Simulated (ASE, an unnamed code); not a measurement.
# Molecular dynamics of bare MgSe nanowire along [001] (64 atoms), part 2 of 2

How do the atoms of bare MgSe nanowire along [001] (64 atoms) move, and what local order do they keep?

unnamed code; Kohn-Sham DFT, PBE, PAW (set soft_2, large core), plane waves.

The cell: 32 Mg and 32 Se. Sampling is at Γ alone, for a cell whose periodic width is 11 Å.

So far. Step 2 (Dynamics at 300 K): Over the second half of 118 fs the temperature averages 333 K, falling from about 407 to 242 K (means over the first and last quarter of that half). The conserved energy stays within 0.016 meV/atom, peak to peak. From first frame to last Mg has the largest mean square displacement, 0.10 Å² at the end; the farthest move is 0.64 Å. The run spans 0.12 ps, too short for its means to be equilibrium values.

The database entry behind the starting cell differs from later determinations by our own check (0.1 to 0.3 % short, probably kX units), so it need not match the best structure at ambient conditions.

## 4. Single point at the last frame

The last frame is solved once more, with the analyses that the dynamics left out.

The input, input.yaml:

```yaml
crystal:
  lattice:
    - [18.1765, 0.0, 0.0]
    - [0.0, 18.1765, 0.0]
    - [0.0, 0.0, 10.902]
  atoms:
    - { symbol: Mg, position: [0.28695, 0.28412, 0.98142] }
    - { symbol: Se, position: [0.26413, 0.27542, 0.24291] }
    - { symbol: Mg, position: [0.29309, 0.29134, 0.48204] }
    - { symbol: Se, position: [0.27492, 0.27116, 0.73547] }
    [... 54 atom lines left out ...]
    - { symbol: Se, position: [0.74596, 0.43661, 0.75695] }
    - { symbol: Mg, position: [0.72349, 0.58889, 0.75572] }
    - { symbol: Mg, position: [0.70126, 0.71147, 0.99977] }
    - { symbol: Se, position: [0.72394, 0.72892, 0.24292] }
    - { symbol: Mg, position: [0.70271, 0.70401, 0.49036] }
    - { symbol: Se, position: [0.71743, 0.73543, 0.74309] }
kpoints:
  mp_grid: { grid: [1, 1, 1] }
hamiltonian:
  xc: pbe
  pseudopotentials: { kind: paw, core: large }
scf:
  occupations: { method: fixed }
output:
  forces: true
  populations: intrinsic
  dos:
    method: { smearing: { sigma: 0.1 } }
    de: 0.1
    projected: { site_lists: { Mg: [Mg], Se: [Se] } }
  eigenvalues: true
  write_density: true
  write_potential: true
  volumetric_format: npy
  elf: true
```

On the command line:

```bash
$ dft run input.yaml --threads 4 --pin off --max-ram 8192MiB --backend cpu --events-out ev --progress --plain --runs-dir out
```

Numbers of over 12 decimals in the logs are rounded to 6 here.

Log:

```text
[...]
Crystal: 64 atoms, lattice volume = 3601.859 Å³
Basis set: ecut = 420 eV, 70553 PW (Γ), exchange–correlation on 250×250×150 points (8 copies of the dense FFT grid, shifted against one another)
Bands: 320, of which v1, the nominal top of the filled ones, is band 256 counted from 1 (255 counted from 0)
Symmetry: 1 space group operations
[...]
k-points: 1
[...]
SCF iter   1: F=—  HF=-144145.371368 eV  |F-HF|=—  |Δ(HF+E_count)|=         —  Δρ=2.31e-2  dr2=4.41e1  ethr=3.10e-3  ⟨swp⟩=5.0  Hψ=1166  notcnv=0  defer=60
[...]
SCF iter  11: F=-144131.000958 eV  HF=-144131.000958 eV  |F-HF|=3.59e-8  |Δ(HF+E_count)|=   2.03e-8  Δρ=8.98e-7  dr2=9.25e-8  ethr=1.95e-11  ⟨swp⟩=33.0  Hψ=4096  notcnv=0
SCF 1 converged in 11 iterations: F = -144131.000958 eV  dr2 = 9.25e-8
[...]
WARN: The output density's exchange-correlation potential varies sharply where the density is thin. Do not read a vacuum level from v_tot or v_xc, or from such a field of the output density. On a cell that repeats whose density bears no net charge and no dipole along the vacuum's axis use v_es (v_loc + v_h of the components); [...]
SCF converged after 11 iterations
Free energy (F): -144131.000958 eV
[...]
Internal energy: -144131.000958 eV  (E = F + TS)
E sigma→0 (E₀):  -144131.000958 eV
Fermi energy:    -1.138808 eV
[...]
--- Forces (eV/Å), atoms counted from 1 ---
  atom   1  Mg     0.34308244     0.26135356     0.20538256
  atom   2  Se     0.01172987     0.13333562    -0.03055499
  atom   3  Mg    -0.00705508     0.00575996     0.25319830
  atom   4  Se    -0.05241493     0.01148011     0.36637277
  atom   5  Se    -0.03102770    -1.17175499     0.06997457
  atom   6  Mg     0.15808223    -0.22764475    -0.11486737
  atom   7  Mg     0.34693865    -0.41633884     0.25214591
  atom   8  Se     0.19022044     1.18299455     0.06740923
  atom   9  Se     0.24908835    -0.44162857    -0.05170376
  atom  10  Mg     0.37713308    -0.36295798     0.17476332
  atom  11  Mg     0.32613419    -0.02453664    -0.26908292
  atom  12  Se     0.20687658     1.18187601     0.11265343
  atom  13  Se     0.09631348    -0.09861826     0.17886557
  atom  14  Mg     0.16698434    -0.19055466     0.00239965
[...]
atom  63  Mg     0.07460376     0.14174029     0.13968751
  atom  64  Se     0.28927605    -0.21936301     0.21386041
  max |Σ_I F_I| component: 3.01e-5 eV/Å
--- Band table (eV) ---
[...]
--- intrinsic populations: 64 sites ---
  site symbol       q [e]
     0     Mg      8.6024
     1     Se      7.3593
     2     Mg      8.5828
[...]
63     Se      7.3602
  spilling = 0.000000 (of n_electrons = 512.000000)
```

The job ended after 96 s (4 threads of Arm Neoverse N1, shared host; peak memory 3.4 GiB; 6.2 min of CPU time).

The program notes that the exchange-correlation potential is rough where the density is thin.

Read from the output:

```yaml
free_energy: -144131.0010 eV
free_energy_per_atom: -2252.0469 eV/atom
scf_cycles: 11
r_m_s_force_component: 0.4422 eV/Å
longest_force: 1.873 eV/Å
fermi_energy: -1.139 eV
spacing_of_highest_filled_and_lowest_empty_level: 1.939 eV
```

Neighbours are counted within 3.33 Å (Mg-Se), the cutoffs taken from the dynamics.

Length of the force by element and coordination:

```
element  coordination  atoms  mean length of the force (eV/Å)  spread   least   most
     Mg           all     32                            0.400   0.188  0.0844  0.805
     Mg             4      8                            0.355   0.198  0.0844  0.693
     Mg             5     16                            0.453   0.178   0.173  0.805
     Mg             6      8                            0.340   0.167   0.153  0.728
     Se           all     32                            0.885   0.442   0.137   1.87
     Se             4      8                            0.264   0.104   0.137  0.421
     Se             5     16                             1.03   0.210   0.510   1.40
     Se             6      8                             1.23   0.373   0.766   1.87
```

Intrinsic-atomic-orbital charges by element and coordination:

```
element  coordination  atoms  mean charge (e)  spread  least   most
     Mg           all     32             1.39  0.0143   1.37   1.42
     Mg             4      8             1.41  0.0062   1.40   1.42
     Mg             5     16             1.40  0.0069   1.39   1.41
     Mg             6      8             1.37  0.0042   1.37   1.38
     Se           all     32            -1.39  0.0265  -1.44  -1.35
     Se             4      8            -1.36   0.006  -1.37  -1.35
     Se             5     16            -1.39  0.0088  -1.41  -1.38
     Se             6      8            -1.43   0.006  -1.44  -1.42
```

Density of states as counts of states in windows of 1 eV (from the Fermi level), total and the larger projections:

```
from (eV)  to (eV)  total  Se p  Mg s
      -10       -5    0.0   0.0   0.0
       -5       -4    6.8   5.0   1.7
       -4       -3   35.5  27.6   5.9
       -3       -2   33.6  28.5   3.4
       -2       -1   53.4  48.9   2.1
       -1        0   60.8  58.2   0.6
        0        1    1.9   1.9   0.0
        1        2    2.0   0.2   1.4
        2        3    6.0   0.6   4.5
        3        4   27.8   4.5  11.3
        4        5   50.4   4.9  10.6
```

With fixed occupations the program's Fermi level is the highest filled level; weight inside the gap is the broadening of levels at its edges.

Between -26 and -10 eV lie 64 more states.

The stored curve holds about 256 of the 512 electrons; the rest, give or take the few that broadening carries across the Fermi level, lie in deeper levels below its range.

The levels nearest the highest filled one (over half full), pooled over k-points and spins:

```
level less the highest filled one (eV)  occupation
                                -0.218           2
                                -0.191           2
                                -0.177           2
                                -0.137           2
                               -0.0442           2
                                     0           2
                                  1.94           0
                                  2.06           0
                                  2.09           0
                                  2.16           0
                                  3.19           0
                                  3.34           0
```

Electrostatic potential energy in the ca plane at fractional y = 0.571, with atoms of Se and Mg within 0.2 Å of it. With pseudopotentials it is smooth inside the atoms' cores, unlike the true potential.

Ten even steps from '_' (-75 eV) to '@' (4 eV), each cell a mean:
```
@@@@@@@@@@@@@@@@@@@@@@@@@@@@@@@@@@@@@@@@@@@@@@@@@@@@@@@@@@@@@@
@@@@@@@@@@@@@@@@@@@@@@@@@@@@@@@@@@@@@@@@@@@@@@@@@@@@@@@@@@@@@@
@@@@@@@@@@@@@@@@@@@@@@@@@@@@@@@@@@@@@@@@@@@@@@@@@@@@@@@@@@@@@@
@@@@@@@@@@@@@@@@@@@@@@@@@@@@@@@@@@@@@@@@@@@@@@@@@@@@@@@@@@@@@@
%%@@@@@@@@@@@@@@@@@@@@@@@@@@@@@@@@@@@@@@@@@@@@@@@@@@@@@@@@@@@@
..--##@@@@@@%%####%%@@@@@@%%==::::++%%@@@@%%%%####%%@@@@%%==..
..--##@@@@%%++....++%%@@@@##::____--%%@@@@%%==..--**%%@@%%==..
%%@@@@@@@@@@%%####%%@@@@@@@@%%%%%%@@@@@@@@%%%%####%%@@@@@@@@%%
%%%%@@@@@@@@@@@@@@@@@@@@@@@@@@%%%%@@@@@@@@@@@@@@@@@@@@@@@@@@%%
..--##%%@@@@**----++%%@@@@%%**----**%%@@@@%%==::::++%%@@%%**::
--++%%@@@@%%--____..**@@@@%%**====##%%@@@@##..____--%%@@@@##++
@@@@@@@@@@@@%%##**##@@@@@@@@@@%%%%@@@@@@@@@@%%####%%@@@@@@@@@@
==**%%@@@@@@%%%%%%@@@@@@@@%%**====**@@@@@@@@%%%%%%@@@@@@@@##==
__..**@@@@%%++::..++%%@@@@##..____--%%@@%%##--..--##%%@@##::__
++##@@@@@@%%**====**%%@@@@@@##****%%@@@@@@%%++==++%%@@@@@@##++
%%@@@@@@@@@@@@@@@@@@@@@@@@@@@@@@@@@@@@@@@@@@@@@@@@@@@@@@@@@@@@
--++%%@@@@@@##****%%@@@@@@%%**==++##@@@@@@%%**++**%%@@@@@@##++
::==##@@@@##::____::##@@@@##==..::**%%@@%%++______++@@@@%%##==
%%%%@@@@@@%%**====**@@@@@@@@%%%%%%@@@@@@@@%%++==++%%@@@@@@@@%%
@@@@@@@@@@@@@@@@@@@@@@@@@@@@@@@@@@@@@@@@@@@@@@@@@@@@@@@@@@@@@@
@@@@@@@@@@@@@@@@@@@@@@@@@@@@@@@@@@@@@@@@@@@@@@@@@@@@@@@@@@@@@@
@@@@@@@@@@@@@@@@@@@@@@@@@@@@@@@@@@@@@@@@@@@@@@@@@@@@@@@@@@@@@@
@@@@@@@@@@@@@@@@@@@@@@@@@@@@@@@@@@@@@@@@@@@@@@@@@@@@@@@@@@@@@@
@@@@@@@@@@@@@@@@@@@@@@@@@@@@@@@@@@@@@@@@@@@@@@@@@@@@@@@@@@@@@@
```
Columns run along c (10.9 Å; values clipped at the 3rd and 97th percentile), rows up along a (18.2 Å). Atoms in or near the plane, at fractional coordinates: Se at (0.25, 0.26), Mg at (0.50, 0.28), Se at (0.75, 0.26), Mg at (0.00, 0.59), Se at (0.00, 0.43), Mg at (0.25, 0.42), Se at (0.26, 0.56), Se at (0.50, 0.44), Mg at (0.75, 0.42), Se at (0.76, 0.57), Se at (0.99, 0.74), Se at (0.50, 0.74).

Valence density in the ca plane at fractional y = 0.571, with atoms of Se and Mg within 0.2 Å of it. It is the smooth field of the valence electrons, not physical close to the nuclei.

Values in units of 1e0 e/Å³, 13 rows by 16 columns, each cell a mean:
```
0.0 0.0 0.0 0.0 0.0 0.0 0.0 0.0 0.0 0.0 0.0 0.0 0.0 0.0 0.0 0.0
0.0 0.0 0.0 0.0 0.0 0.0 0.0 0.0 0.0 0.0 0.0 0.0 0.0 0.0 0.0 0.0
0.4 0.2 0.0 0.0 0.0 0.0 0.1 0.3 0.4 0.2 0.1 0.0 0.0 0.0 0.2 0.4
0.5 0.5 0.1 2.9 4.8 0.2 0.3 0.7 0.6 0.5 0.2 1.5 4.2 0.2 0.4 0.6
0.5 0.1 0.1 0.2 0.3 0.1 0.1 0.2 0.2 0.1 0.1 0.2 0.3 0.2 0.1 0.3
8.8 0.3 0.3 0.7 0.5 0.6 0.2 2.1 4.8 0.2 0.3 0.7 0.5 0.6 0.2 3.4
0.5 0.2 0.1 0.3 0.4 0.2 0.2 0.4 0.5 0.3 0.1 0.3 0.4 0.2 0.2 0.4
0.6 0.5 0.2 4.5 7.0 0.2 0.3 0.6 0.5 0.5 0.2 3.8 6.9 0.2 0.4 0.6
0.6 0.1 0.1 0.3 0.3 0.1 0.1 0.3 0.4 0.1 0.1 0.3 0.3 0.1 0.1 0.3
5.8 0.3 0.4 0.7 0.6 0.5 0.2 3.7 5.9 0.2 0.4 0.7 0.6 0.5 0.1 2.2
0.0 0.0 0.1 0.2 0.3 0.1 0.0 0.0 0.0 0.0 0.1 0.2 0.2 0.1 0.0 0.0
0.0 0.0 0.0 0.0 0.0 0.0 0.0 0.0 0.0 0.0 0.0 0.0 0.0 0.0 0.0 0.0
0.0 0.0 0.0 0.0 0.0 0.0 0.0 0.0 0.0 0.0 0.0 0.0 0.0 0.0 0.0 0.0
```
Columns run along c (10.9 Å), rows up along a (18.2 Å). Atoms in or near the plane, at fractional coordinates: Se at (0.25, 0.26), Mg at (0.50, 0.28), Se at (0.75, 0.26), Mg at (0.00, 0.59), Se at (0.00, 0.43), Mg at (0.25, 0.42), Se at (0.26, 0.56), Se at (0.50, 0.44), Mg at (0.75, 0.42), Se at (0.76, 0.57), Se at (0.99, 0.74), Se at (0.50, 0.74).

Mean intrinsic-atomic-orbital charges: Mg +1.39, Se -1.39 e. The largest share in the top eV of filled states is Se p (99 % of the projected weight), and in the lowest eV of empty states Mg s (80 % of the projected weight).

The surroundings of Se36, which bears the longest force, nearest first, numbered as they follow in the input and with coordinates relative to it.

```
atom      x      y      z  distance (Å)  bonds  intrinsic-atomic-orbital charge (e)     Fx     Fy  Fz (eV/Å)
Se36   0.00   0.00   0.00          0.00      6                                -1.43  -1.35   1.30      -0.05
Mg33  -0.34  -2.60  -0.13          2.63      6                                 1.38   0.11  -0.05       0.16
Mg35   2.60   0.47   0.02          2.64      6                                 1.37  -0.06  -0.38      -0.02
Mg39  -0.36   0.34   2.70          2.74      6                                 1.38   0.06  -0.20      -0.24
Mg31  -0.38   0.31  -2.77          2.82      6                                 1.37  -0.01   0.19       0.17
Mg45  -0.41   2.81  -0.01          2.84      5                                 1.40  -0.13  -0.33      -0.17
Mg10  -2.90   0.38  -0.04          2.92      5                                 1.40   0.38  -0.36       0.17
Se34   2.38  -2.28  -0.04          3.29      6                                -1.43   1.02  -0.96       0.12
Se32   2.31   0.19  -2.68          3.54      6                                -1.43   1.11   0.44      -0.45
Se38  -0.07  -2.36   2.68          3.58      6                                -1.44  -0.59  -0.72       0.18
Se30  -0.01  -2.27  -2.82          3.62      6                                -1.43  -1.16  -1.19      -0.05
Se40   2.38   0.22   2.81          3.69      6                                -1.44   0.71   0.16      -0.25
 Se9  -3.16  -2.37  -0.07          3.95      5                                -1.40   0.25  -0.44      -0.05
```

The column of bonds counts only the pairs Mg-Se within 3.33 Å; other neighbours, such as metal atoms beside each other in a compound, aren't counted, and periodic images can show an atom twice.

## 5. Summary of results

| Quantity | Value |
| --- | --- |
| mean temperature, second half | 333 K |
| temperature swing, second half | 63.22 K |
| slope of the conserved energy against time, by least squares | -0.1129 meV/atom/ps |
| free energy per atom | -2252.0469 eV/atom |
| r.m.s. force component | 0.4422 eV/Å |
| gap (highest filled to lowest empty level) | 1.939 eV |
| wall time of the 2 DFT runs | 29 min |

In words: Over the second half of 118 fs the temperature averages 333 K, falling from about 407 to 242 K (means over the first and last quarter of that half). The conserved energy stays within 0.016 meV/atom, peak to peak. The run spans 0.12 ps, too short for its means to be equilibrium values. Counting bonds as in the table, 50 % of Mg atoms have 5 and 50 % of Se atoms have 5 bonded neighbours. Between filled and empty levels lie 1.94 eV at Γ alone; the mesh holds the band edges only if they fold onto it, so the gap at this level can be narrower or closed, and states at the surface or the caps may set it.

[Logs are printed without paths, hosts, clocks, repeated set-up lines and the standing remarks that a program may print on its own settings, such as how far it seeks lower states.]

[Hosts, paths, dates, database ids (printed as entryN), source tags and the programs' standing remarks are cut or masked in the printed files.]
